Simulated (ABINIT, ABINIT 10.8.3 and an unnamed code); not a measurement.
## Rb2NaYF6 (Fm-3m): one GW calculation in two programs

Aim: repeat a many-body step on Rb2NaYF6 (Fm-3m) in a second program.

Main program and level: ABINIT 10.8.3 and the unnamed code; PBEsol and many-body steps on it, plane waves.

Most raw output is cut from this account.

## Step 1: Set-up

The structure is cubic, space group Fm-3m (No. 225). Conventional cell: a = 8.895 Å, b = 8.895 Å, c = 8.895 Å, α = 90.00°, β = 90.00°, γ = 90.00°. Rb has 12 F at 3.15 Å nearest. Na has 6 F at 2.28 Å nearest. Y has 6 F at 2.17 Å nearest. Nearest to F lie 1 Y at 2.17 Å and 1 Na at 2.28 Å and 4 Rb at 3.15 Å. Farther neighbours and most contacts between anions are not listed.

The cell and positions come from the Crystallography Open Database and are kept as given unless a step says otherwise.

## Step 2: Empty states on the mesh, 2×2×2 mesh, 440 bands

This step: ABINIT 10.8.3; DFT, PBEsol, plane waves, norm-conserving pseudopotentials.

The sums over transitions need many empty states on a uniform mesh; this step solves for them.

Contents of run.abi:

```
acell 3*1.0 Angstrom
rprim 
  -0.000000000000 4.447500000000 4.447500000000
  4.447500000000 -0.000000000000 4.447500000000
  4.447500000000 4.447500000000 -0.000000000000
ntypat 4
znucl 37 11 39 9
natom 10
typat 1 1 2 3 4 4 4 4 4 4
xred 
  0.250000000000 0.250000000000 0.250000000000
  0.750000000000 0.750000000000 0.750000000000
  0.500000000000 0.500000000000 0.500000000000
  0.000000000000 -0.000000000000 -0.000000000000
  0.756000000000 0.244000000000 0.244000000000
  0.244000000000 0.756000000000 0.244000000000
  0.244000000000 0.756000000000 0.756000000000
  0.756000000000 0.244000000000 0.756000000000
  0.244000000000 0.244000000000 0.756000000000
  0.756000000000 0.756000000000 0.244000000000
pp_dirpath "pseudos"
pseudos "Rb.upf, Na.upf, Y.upf, F.upf"
ecut 38
ngkpt 2 2 2
nshiftk 1
shiftk 0 0 0
kptopt 1
chksymbreak 0
iscf -2
irdden 1
istwfk *1
nband 440
nbdbuf 40
tolwfr 1e-09
nstep 60
prtvol 0
indata_prefix "in"
outdata_prefix "out"
tmpdata_prefix "tmp"
```

The run is started by

```sh
OMP_NUM_THREADS=2 mpirun -n 3 abinit run.abi > log
```

Numbers from this step:

* gap: 6.522 eV
* k of the valence top: 0, 0, 0
* k of the conduction bottom: 0, 0, 0
* least direct gap: 6.522 eV
* k points computed: 3
* lowest point of the top converged band, above the valence top: 89.6906 eV

On this mesh the gap is 6.522 eV.

The density comes from a self-consistent run that is not shown.

## Step 3: Screening, 2×2×2 mesh, 187 bands, screening to 141.5 eV

The RPA dielectric matrix is built and inverted for each q.

This step: RPA screening on PBEsol, plane waves, norm-conserving pseudopotentials.

Edit run.abi of step 2 so:

```diff
@@ -28,10 +28,11 @@
 chksymbreak 0
-iscf -2
-irdden 1
 istwfk *1
-nband 440
-nbdbuf 40
-tolwfr 1e-09
-nstep 60
-prtvol 0
+occopt 1
+irdwfk 1
+optdriver 3
+nband 187
+ecuteps 5.2
+inclvkb 2
+awtr 1
+symchi 1
 indata_prefix "in"
```

The run is started by

```sh
OMP_NUM_THREADS=1 mpirun -n 8 abinit run.abi > log
```

This step gave:

| Quantity | Value |
| --- | --- |
| ε∞ with local fields, on this mesh, along the program's q direction | 2.046 |
| the same without local fields | 2.262 |
| plasma frequency | 25.04 eV |
| plane waves in the screening matrix | 645 |

Local fields lower ε∞ by 10 %. On a Γ-centred mesh this coarse the value itself is usually too large, while a short band sum pulls it down.

## Step 4: ABINIT, norm-conserving, Godby-Needs plasmon pole

The self-energy is evaluated for the states that the input lists, and the levels follow from it, in one-shot runs by the linearised quasiparticle equation.

This step: G0W0 on PBEsol, plane waves, norm-conserving pseudopotentials.

Edit run.abi of step 3 so:

```diff
@@ -31,8 +31,15 @@
 irdwfk 1
-optdriver 3
+optdriver 4
 nband 187
+gwcalctyp 0
+ecutsigx 38
+symsigma 1
+nkptgw 1
+kptgw 
+  0.0000000000 0.0000000000 0.0000000000
+bdgw 
+  38 44
 ecuteps 5.2
-inclvkb 2
-awtr 1
-symchi 1
+irdscr 1
+ppmodel 1
 indata_prefix "in"
```

Numbers from this step:

```
G0W0 gap on the points computed              : 9.85 eV
starting gap on the mesh                     : 6.522 eV
k of the valence top                         : 0, 0, 0
k of the conduction bottom                   : 0, 0, 0
Z at the valence top                         : 0.806
Z at the conduction bottom                   : 0.898
least direct G0W0 gap on the computed points : 9.85 eV
```

The gap on the mesh goes from 6.52 eV to 9.85 eV, a correction of +3.33 eV.

## Step 5: Screening, 2×2×2 mesh, 187 bands, screening to 141.5 eV

This step: RPA screening on PBEsol, plane waves, norm-conserving pseudopotentials.

Edit run.abi of step 4 so:

```diff
@@ -31,15 +31,14 @@
 irdwfk 1
-optdriver 4
+optdriver 3
 nband 187
-gwcalctyp 0
-ecutsigx 38
-symsigma 1
-nkptgw 1
-kptgw 
-  0.0000000000 0.0000000000 0.0000000000
-bdgw 
-  38 44
 ecuteps 5.2
-irdscr 1
-ppmodel 1
+inclvkb 2
+awtr 1
+symchi 1
+gwcalctyp 2
+nfreqre 16
+freqremax 40 eV
+nfreqim 8
+spmeth 1
+nomegasf 120
 indata_prefix "in"
```

This step gave:

| Item | Value |
| --- | --- |
| ε∞ with local fields, on this mesh, along the program's q direction | 2.047 |
| the same without local fields | 2.263 |
| plasma frequency | 25.04 eV |
| plane waves in the screening matrix | 645 |

## Step 6: ABINIT, norm-conserving, contour deformation

This step: G0W0 on PBEsol, plane waves, norm-conserving pseudopotentials.

Edit run.abi of step 5 so:

```diff
@@ -31,14 +31,15 @@
 irdwfk 1
-optdriver 3
+optdriver 4
 nband 187
+gwcalctyp 2
+ecutsigx 38
+symsigma 1
+nkptgw 1
+kptgw 
+  0.0000000000 0.0000000000 0.0000000000
+bdgw 
+  38 44
 ecuteps 5.2
-inclvkb 2
-awtr 1
-symchi 1
-gwcalctyp 2
-nfreqre 16
-freqremax 40 eV
-nfreqim 8
-spmeth 1
-nomegasf 120
+irdscr 1
+gwmem 01
 indata_prefix "in"
```

This step gave:

| Item | Value |
| --- | --- |
| G0W0 gap on the points computed | 9.816 eV |
| starting gap on the mesh | 6.522 eV |
| k of the valence top | 0, 0, 0 |
| k of the conduction bottom | 0, 0, 0 |
| Z at the valence top | 0.785 |
| Z at the conduction bottom | 0.892 |
| least direct G0W0 gap on the computed points | 9.816 eV |

Against G0W0 in ABINIT (2×2×2 mesh, 187 bands, screening to 141.5 eV, Godby-Needs plasmon pole), the gap moves by −0.034 eV.

## Step 7: unnamed code, norm-conserving, Godby-Needs plasmon pole

This step: unnamed code; G0W0 on PBEsol, plane waves, norm-conserving pseudopotentials.

Now the one-shot GW correction: screening in the RPA, then the self-energy of the levels asked for.

Contents of input.yaml:

```yaml
crystal:
  lattice:
    - [0.0, 4.4475, 4.4475]
    - [4.4475, 0.0, 4.4475]
    - [4.4475, 4.4475, 0.0]
  atoms:
    - { symbol: Rb, position: [0.25, 0.25, 0.25] }
    - { symbol: Rb, position: [0.75, 0.75, 0.75] }
    - { symbol: Na, position: [0.5, 0.5, 0.5] }
    - { symbol: "Y", position: [0.0, 0.0, 0.0] }
    - { symbol: F, position: [0.756, 0.244, 0.244] }
    - { symbol: F, position: [0.244, 0.756, 0.244] }
    - { symbol: F, position: [0.244, 0.756, 0.756] }
    - { symbol: F, position: [0.756, 0.244, 0.756] }
    - { symbol: F, position: [0.244, 0.244, 0.756] }
    - { symbol: F, position: [0.756, 0.756, 0.244] }
kpoints:
  mp_grid: { grid: [2, 2, 2] }
hamiltonian:
  xc: pbesol
  pseudopotentials: { kind: nc, accuracy: standard }
scf:
  occupations: { method: fixed }
gw:
  n_empty_bands: 147
  ecut_chi: 141.5
  qp_bands: [v2, c2]
  qp_kpoints: [[0.0, 0.0, 0.0]]
  screening: { model: godby_needs }
  pair_densities: pseudo
  plasmon_pole_fit_frequency: 25.0388
basis:
  ecutwfc: 1034.03
```

The run is started by

```sh
dft run input.yaml --threads 8 --pin off --max-ram 14745MiB --backend cpu --events-out ev --progress --plain --runs-dir out
```

Elapsed: 8.9 s, on 8 threads; peak memory 1.4 GiB.

This step gave:

```yaml
g0w0_gap_on_the_points_computed: 10.01 eV
starting_gap_on_the_mesh: 6.520 eV
z_at_the_valence_top: 0.8013
z_at_the_conduction_bottom: 0.8930
k_of_the_valence_top: 0, 0, 0
k_of_the_conduction_bottom: 0, 0, 0
gap_by_the_linearised_equation: 10.05 eV
```

Against G0W0 in ABINIT (2×2×2 mesh, 187 bands, screening to 141.5 eV, Godby-Needs plasmon pole), the gap moves by +0.164 eV.

## Step 8: unnamed code, PAW, contour deformation

This step: G0W0 on PBEsol, plane waves, PAW.

Edit input.yaml of step 7 so:

```diff
@@ -20,3 +20,2 @@
   xc: pbesol
-  pseudopotentials: { kind: nc, accuracy: standard }
 scf:
@@ -28,6 +27,2 @@
   qp_kpoints: [[0.0, 0.0, 0.0]]
-  screening: { model: godby_needs }
-  pair_densities: pseudo
-  plasmon_pole_fit_frequency: 25.0388
-basis:
-  ecutwfc: 1034.03
+  screening: { model: contour_deformation }
```

Wall time 5.6 s (8 threads); peak memory 0.73 GiB.

This step gave:

```yaml
g0w0_gap_on_the_points_computed: 9.915 eV
starting_gap_on_the_mesh: 6.503 eV
z_at_the_valence_top: 0.7809
z_at_the_conduction_bottom: 0.8866
k_of_the_valence_top: 0, 0, 0
k_of_the_conduction_bottom: 0, 0, 0
gap_by_the_linearised_equation: 9.971 eV
```

Against G0W0 in ABINIT (2×2×2 mesh, 187 bands, screening to 141.5 eV, contour deformation), the gap moves by +0.099 eV.

## Step 9: unnamed code, norm-conserving, contour deformation

This step: G0W0 on PBEsol, plane waves, norm-conserving pseudopotentials.

Edit input.yaml of step 8 so:

```diff
@@ -20,2 +20,3 @@
   xc: pbesol
+  pseudopotentials: { kind: nc, accuracy: standard }
 scf:
@@ -28 +29,4 @@
   screening: { model: contour_deformation }
+  pair_densities: pseudo
+basis:
+  ecutwfc: 1034.03
```

The job ended after 7.7 s (8 threads; peak memory 1.4 GiB).

Numbers from this step:

```yaml
g0w0_gap_on_the_points_computed: 9.958 eV
starting_gap_on_the_mesh: 6.520 eV
k_of_the_valence_top: 0, 0, 0
k_of_the_conduction_bottom: 0, 0, 0
gap_by_the_linearised_equation: 10.02 eV
```

Against G0W0 in ABINIT (2×2×2 mesh, 187 bands, screening to 141.5 eV, contour deformation), the gap moves by +0.142 eV.

## Step 10: Side by side

Times are wall times on the hardware named with each run, good to a factor of about two.

| run | mesh | bands | screening cutoff (eV) | DFT gap (eV) | gap on the mesh (eV) | direct (eV) | ε∞ used | time |
| --- | --- | --- | --- | --- | --- | --- | --- | --- |
| ABINIT, norm-conserving, Godby-Needs plasmon pole | 2×2×2 | 187 | 141.5 | 6.522 | 9.850 | 9.850 | 2.05 | - |
| ABINIT, norm-conserving, contour deformation | 2×2×2 | 187 | 141.5 | 6.522 | 9.816 | 9.816 | 2.05 | - |
| unnamed code, norm-conserving, Godby-Needs plasmon pole | 2×2×2 | 187 | 141.5 | 6.520 | 10.014 | - | 2.05 | 8.9 s |
| unnamed code, PAW, contour deformation | 2×2×2 | 187 | 141.5 | 6.503 | 9.915 | - | 2.06 | 5.6 s |
| unnamed code, norm-conserving, contour deformation | 2×2×2 | 187 | 141.5 | 6.520 | 9.958 | - | 2.05 | 7.7 s |

## Step 11: What came out

```json
{"ABINIT, norm-conserving, Godby-Needs plasmon pole": "9.850 eV", "ABINIT, norm-conserving, contour deformation": "9.816 eV", "unnamed code, norm-conserving, Godby-Needs plasmon pole": "10.014 eV", "unnamed code, PAW, contour deformation": "9.915 eV", "unnamed code, norm-conserving, contour deformation": "9.958 eV", "known limits": "not at the basis limit; no spin-orbit coupling; coarse k mesh"}
```

What this shows: unnamed code, norm-conserving, Godby-Needs plasmon pole lies +0.164 eV from ABINIT, norm-conserving, Godby-Needs plasmon pole; the starts differ by −0.002 eV and the shifts by +0.166 eV. The unnamed code solves the quasiparticle equation for its root while ABINIT linearises it; linearised, the unnamed code gives 10.050 eV, +0.200 eV from ABINIT. The unnamed code, PAW, contour deformation lies +0.099 eV from ABINIT, norm-conserving, contour deformation; the starts differ by −0.018 eV and the shifts by +0.117 eV. The unnamed code solves the quasiparticle equation for its root while ABINIT linearises it; linearised, the unnamed code gives 9.971 eV, +0.155 eV from ABINIT. The unnamed code, norm-conserving, contour deformation lies +0.142 eV from ABINIT, norm-conserving, contour deformation; the starts differ by −0.002 eV and the shifts by +0.144 eV. The unnamed code solves the quasiparticle equation for its root while ABINIT linearises it; linearised, the unnamed code gives 10.020 eV, +0.204 eV from ABINIT. Rows with PAW differ in potentials and in the treatment of core-valence exchange; only pairs with norm-conserving files and the same frequency model test the programs themselves. The unnamed code builds its density on the GW mesh itself and its time holds the whole chain; ABINIT read a density from a denser mesh. Bands and cutoff are finite, so the gap is not at the basis limit. The miss can reach some tenths of an eV and take either sign; the mesh is an error of its own. In the G0W0 runs levels were corrected at 1 k point alone, so a gap called «on the mesh» is the least over those, and an edge elsewhere would be missed. The 2×2×2 mesh is coarse for this cell (its supercell is 13 Å along the shortest edge). The RPA ε∞ on it, from the PBEsol start, is 2.05; such meshes misread the long-range screening, most where the gap is narrow. The many-body steps are scalar-relativistic: spin-orbit coupling is not in them.

[Paths, hosts, dates, memory and timing lines, banners, echoed tables and standing remarks are left out of the program output.]

[Logs are printed without paths, hosts, clocks, repeated set-up lines and the standing remarks that a program may print on its own settings, such as how far it seeks lower states.]

[Runs of the session that timed out or met a known fault of the program may be left out.]

[Hosts, paths, dates, database ids (printed as entryN), source tags and the programs' standing remarks are cut or masked in the printed files.]

[G0W0 gaps are taken among the corrected bands and points alone; a level outside them can change the order at an edge.]

[Where the unnamed code stands beside ABINIT at settings called matched, ABINIT's density can come from a denser mesh and the files from another edition; pairs whose starting gaps differed by over 0.03 eV were left out, so agreement reads better than it is.]
